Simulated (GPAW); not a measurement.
**FeNi (Tetrataenite): parallel, opposed and spinless runs**

A self-consistent run ends on one state, which hangs on the start. Several orders of FeNi (Tetrataenite) are started in GPAW and their energies compared.

Calculated with GPAW 26.7.0; PBE; plane waves with GPAW's PAW setups, scalar-relativistic.

Most raw output is cut from this account.

## (1) Set-up

It takes space group P4/mmm (No. 123, tetragonal). The conventional cell has a = 2.533 Å, b = 2.533 Å, c = 3.582 Å, α = 90.00°, β = 90.00°, γ = 90.00°. Fe has 8 Ni at 2.53 Å and 4 Fe at 2.53 Å nearest. Nearest to Ni lie 8 Fe at 2.53 Å and 4 Ni at 2.53 Å. Farther neighbours are not listed.

## (2) Run 1 (ferro ++)

The parallel start comes first: it fits the smallest cell, keeps the most symmetry and shows whether parallel moments form.

The input, order1.py:

```python
import json
import numpy as np
from ase import Atoms
from ase.parallel import paropen, parprint
from gpaw import GPAW

atoms = Atoms(['Fe', 'Ni'],
    cell=[[2.533, 0.0, 0.0],
         [0.0, 2.533, 0.0],
         [0.0, 0.0, 3.582]],
    scaled_positions=[[0.0, 0.0, 0.0],
         [0.5, 0.5, 0.5]],
    pbc=True,
    magmoms=[2.8, 1.0])
atoms.calc = GPAW(mode={'name': 'pw', 'ecut': 550},
    xc='PBE',
    kpts={'size': (10, 10, 10), 'gamma': True},
    occupations={'name': 'fermi-dirac', 'width': 0.05},
    convergence={'density': 1e-05, 'energy': 1e-05},
    maxiter=200,
    symmetry={'tolerance': 1e-4},
    txt='order1.txt')
e = atoms.get_potential_energy(force_consistent=True)
res = {'free_energy': e, 'energy_sigma0': atoms.get_potential_energy(), 'fermi_energy': atoms.calc.get_fermi_level()}
res['moments'] = atoms.get_magnetic_moments().tolist()
res['total'] = atoms.get_magnetic_moment()
parprint('site moments (muB):', np.round(res['moments'], 3))
parprint(f"total moment: {res['total']:.3f} muB")
parprint(f'free energy: {e:.6f} eV')
atoms.calc.write('order1.gpw')
with paropen('results.json', 'w') as f:
    json.dump(res, f)
```

The run is started by

```
OMP_NUM_THREADS=1 mpirun -n 2 gpaw python order1.py > order1.log
```

Elapsed: 28 s, on 2 MPI ranks of Arm Neoverse V2, shared host; peak memory 0.43 GiB; 56 s of CPU time.

Read from the output:

```yaml
magnetization: 3.344 μB
final_state: ferromagnetic
largest_moment: 2.690 μB
```

After 14 cycles the largest moment stands at 2.69 μB.

## (3) Order 2, typed as antiferro q=(0,0,1/2) +-+-

An opposed order shows whether the pairs that it reverses prefer unlike signs.

The cell is doubled to 4 atoms to hold this order. Its mesh is chosen so that both cells sample the same points.

order2.py is the script of step 2 with these lines changed:

```diff
@@ -6,13 +6,15 @@
 
-atoms = Atoms(['Fe', 'Ni'],
+atoms = Atoms(['Fe', 'Fe', 'Ni', 'Ni'],
     cell=[[2.533, 0.0, 0.0],
          [0.0, 2.533, 0.0],
-         [0.0, 0.0, 3.582]],
+         [0.0, 0.0, 7.164]],
     scaled_positions=[[0.0, 0.0, 0.0],
-         [0.5, 0.5, 0.5]],
+         [0.0, 0.0, 0.5],
+         [0.5, 0.5, 0.25],
+         [0.5, 0.5, 0.75]],
     pbc=True,
-    magmoms=[2.8, 1.0])
+    magmoms=[2.8, -2.8, 1.0, -1.0])
 atoms.calc = GPAW(mode={'name': 'pw', 'ecut': 550},
     xc='PBE',
-    kpts={'size': (10, 10, 10), 'gamma': True},
+    kpts={'size': (10, 10, 5), 'gamma': True},
     occupations={'name': 'fermi-dirac', 'width': 0.05},
@@ -21,3 +23,3 @@
     symmetry={'tolerance': 1e-4},
-    txt='order1.txt')
+    txt='order2.txt')
 e = atoms.get_potential_energy(force_consistent=True)
@@ -29,3 +31,3 @@
 parprint(f'free energy: {e:.6f} eV')
-atoms.calc.write('order1.gpw')
+atoms.calc.write('order2.gpw')
 with paropen('results.json', 'w') as f:
```

The run is started by

```
OMP_NUM_THREADS=1 mpirun -n 2 gpaw python order2.py > order2.log
```

Elapsed: 78 s, on 2 MPI ranks; peak memory 0.51 GiB; 2.6 min of CPU time.

Spin moment in the augmentation sphere by atom:

```
atom  spin moment in the augmentation sphere (μB)
 Fe1                                         2.59
 Fe2                                        -2.59
 Ni3                                         0.00
 Ni4                                         0.00
```

This step gave:

```yaml
magnetization: 0 μB
final_state: antiferromagnetic
```

The moments seeded on 2 Ni atoms fell under 0.15 μB.

It lies 76.5 meV a seeded atom over the first start, and its largest moment is 2.59 μB against 2.69 μB.

## (4) Start 3: antiferro q=(1/2,1/2,1/2) +-+-

The cell is doubled to 4 atoms to hold this order. Its mesh is chosen so that both cells sample the same points.

order3.py is the script of step 3 with these lines changed:

```diff
@@ -7,9 +7,9 @@
 atoms = Atoms(['Fe', 'Fe', 'Ni', 'Ni'],
-    cell=[[2.533, 0.0, 0.0],
-         [0.0, 2.533, 0.0],
-         [0.0, 0.0, 7.164]],
+    cell=[[5.066, 0.0, 0.0],
+         [2.533, 2.533, 0.0],
+         [2.533, 0.0, 3.582]],
     scaled_positions=[[0.0, 0.0, 0.0],
-         [0.0, 0.0, 0.5],
-         [0.5, 0.5, 0.25],
-         [0.5, 0.5, 0.75]],
+         [0.5, 0.0, 0.0],
+         [0.75, 0.5, 0.5],
+         [0.25, 0.5, 0.5]],
     pbc=True,
@@ -18,3 +18,3 @@
     xc='PBE',
-    kpts={'size': (10, 10, 5), 'gamma': True},
+    kpts={'size': (5, 10, 10), 'gamma': True},
     occupations={'name': 'fermi-dirac', 'width': 0.05},
@@ -23,3 +23,3 @@
     symmetry={'tolerance': 1e-4},
-    txt='order2.txt')
+    txt='order3.txt')
 e = atoms.get_potential_energy(force_consistent=True)
@@ -31,3 +31,3 @@
 parprint(f'free energy: {e:.6f} eV')
-atoms.calc.write('order2.gpw')
+atoms.calc.write('order3.gpw')
 with paropen('results.json', 'w') as f:
```

The run is started by

```
OMP_NUM_THREADS=1 mpirun -n 2 gpaw python order3.py > order3.log
```

Wall time 3.3 min (2 MPI ranks); peak memory 0.7 GiB.

Spin moment in the augmentation sphere by atom:

```
atom  spin moment in the augmentation sphere (μB)
 Fe1                                         2.54
 Fe2                                        -2.54
 Ni3                                         0.00
 Ni4                                         0.00
```

Numbers from this step:

| Item | Value |
| --- | --- |
| magnetization | 0 μB |
| final state | antiferromagnetic |

The moments seeded on 2 Ni atoms fell under 0.15 μB.

It lies 102 meV a seeded atom over the first start, and its largest moment is 2.54 μB against 2.69 μB.

## (5) Start 4: antiferro q=(1/2,1/2,0) +-+-

This order needs a doubled cell of 4 atoms. Its mesh is chosen so that both cells sample the same points.

order4.py is the script of step 4 with these lines changed:

```diff
@@ -9,7 +9,7 @@
          [2.533, 2.533, 0.0],
-         [2.533, 0.0, 3.582]],
+         [0.0, 0.0, 3.582]],
     scaled_positions=[[0.0, 0.0, 0.0],
          [0.5, 0.0, 0.0],
-         [0.75, 0.5, 0.5],
-         [0.25, 0.5, 0.5]],
+         [0.0, 0.5, 0.5],
+         [0.5, 0.5, 0.5]],
     pbc=True,
@@ -23,3 +23,3 @@
     symmetry={'tolerance': 1e-4},
-    txt='order3.txt')
+    txt='order4.txt')
 e = atoms.get_potential_energy(force_consistent=True)
@@ -31,3 +31,3 @@
 parprint(f'free energy: {e:.6f} eV')
-atoms.calc.write('order3.gpw')
+atoms.calc.write('order4.gpw')
 with paropen('results.json', 'w') as f:
```

The run is started by

```
OMP_NUM_THREADS=1 mpirun -n 2 gpaw python order4.py > order4.log
```

The job ended after 3.8 min (2 MPI ranks; peak memory 0.69 GiB).

Read from the output:

| Item | Value |
| --- | --- |
| magnetization | 0 μB |
| final state | antiferromagnetic |
| largest moment | 2.255 μB |

The moments seeded on 2 Ni atoms fell under 0.15 μB.

It lies 194 meV a seeded atom over the first start, and its largest moment is 2.25 μB against 2.69 μB.

## (6) Order 5, typed as no spin polarisation

This run holds no moments, which gives a state to set the others against.

The input, nospin.py:

```python
import json
import numpy as np
from ase import Atoms
from ase.parallel import paropen, parprint
from gpaw import GPAW

atoms = Atoms(['Fe', 'Ni'],
    cell=[[2.533, 0.0, 0.0],
         [0.0, 2.533, 0.0],
         [0.0, 0.0, 3.582]],
    scaled_positions=[[0.0, 0.0, 0.0],
         [0.5, 0.5, 0.5]],
    pbc=True)
atoms.calc = GPAW(mode={'name': 'pw', 'ecut': 550},
    xc='PBE',
    kpts={'size': (10, 10, 10), 'gamma': True},
    occupations={'name': 'fermi-dirac', 'width': 0.05},
    convergence={'density': 1e-05, 'energy': 1e-05},
    maxiter=200,
    symmetry={'tolerance': 1e-4},
    txt='nospin.txt')
e = atoms.get_potential_energy(force_consistent=True)
res = {'free_energy': e, 'energy_sigma0': atoms.get_potential_energy(), 'fermi_energy': atoms.calc.get_fermi_level()}
parprint(f'free energy: {e:.6f} eV')
atoms.calc.write('nospin.gpw')
with paropen('results.json', 'w') as f:
    json.dump(res, f)
```

The run is started by

```
OMP_NUM_THREADS=1 mpirun -n 2 gpaw python nospin.py > nospin.log
```

Wall time 13 s (2 MPI ranks); peak memory 0.39 GiB.

This step gave:

```yaml
final_state: non-magnetic (no spin polarisation)
```

It lies 325 meV a seeded atom over the first start.

## (7) Energies of the orders

These are free energies at a smearing of 0.05 eV, so its entropy term is in the differences. They are divided by the number of seeded atoms, so that cells of unlike size compare. Wavevectors q in the names are fractions of the reciprocal vectors of the first run's cell.

Orders:

```
                         start        final state  typed order kept  energy over the lowest (meV a seeded atom)  largest site moment (μB)  net moment (μB a primitive cell)  mesh matched  CPU time (s)
                      ferro ++      ferromagnetic               yes                                           0                      2.69                             3.344           yes         55.54
    antiferro q=(0,0,1/2) +-+-  antiferromagnetic                no                                       76.51                     2.588                                 0           yes         156.1
antiferro q=(1/2,1/2,1/2) +-+-  antiferromagnetic                no                                         102                     2.536                                 0           yes         395.1
  antiferro q=(1/2,1/2,0) +-+-  antiferromagnetic                no                                       194.4                     2.255                                 0           yes         452.7
          no spin polarisation       non-magnetic                 -                                       324.6                         0                                 0           yes         26.26
```

## (8) Results

```yaml
lowest_state_found: ferromagnetic (typed ferro ++)
largest_site_moment: 2.69 μB
next_state: antiferromagnetic, 76.5 meV a seeded atom higher
energy_gained_by_spin_polarisation: 325 meV a seeded atom
```

In words: The lowest state found is ferromagnetic, reached from the start ferro ++, with moments up to 2.69 μB. The next state costs 77 meV a seeded atom. 3 starts left the typed pattern (a sign turned or a seeded moment died), so such an energy belongs to the state reached, not the one typed. Only 5 starts are shown; other collinear patterns, canted and longer-period orders are not.

[Logs and program files are shortened in this print: banners, set-up blocks, solver, clock and traceback lines can be left out without a mark of their own.]

[Logs are printed without paths, hosts, clocks, repeated set-up lines and the standing remarks that a program may print on its own settings, such as how far it seeks lower states.]

[Hosts, paths, dates, database ids (printed as entryN), source tags and the programs' standing remarks are cut or masked in the printed files.]

[Where a cell is said to come from a database of computed structures, the database is the Materials Project.]
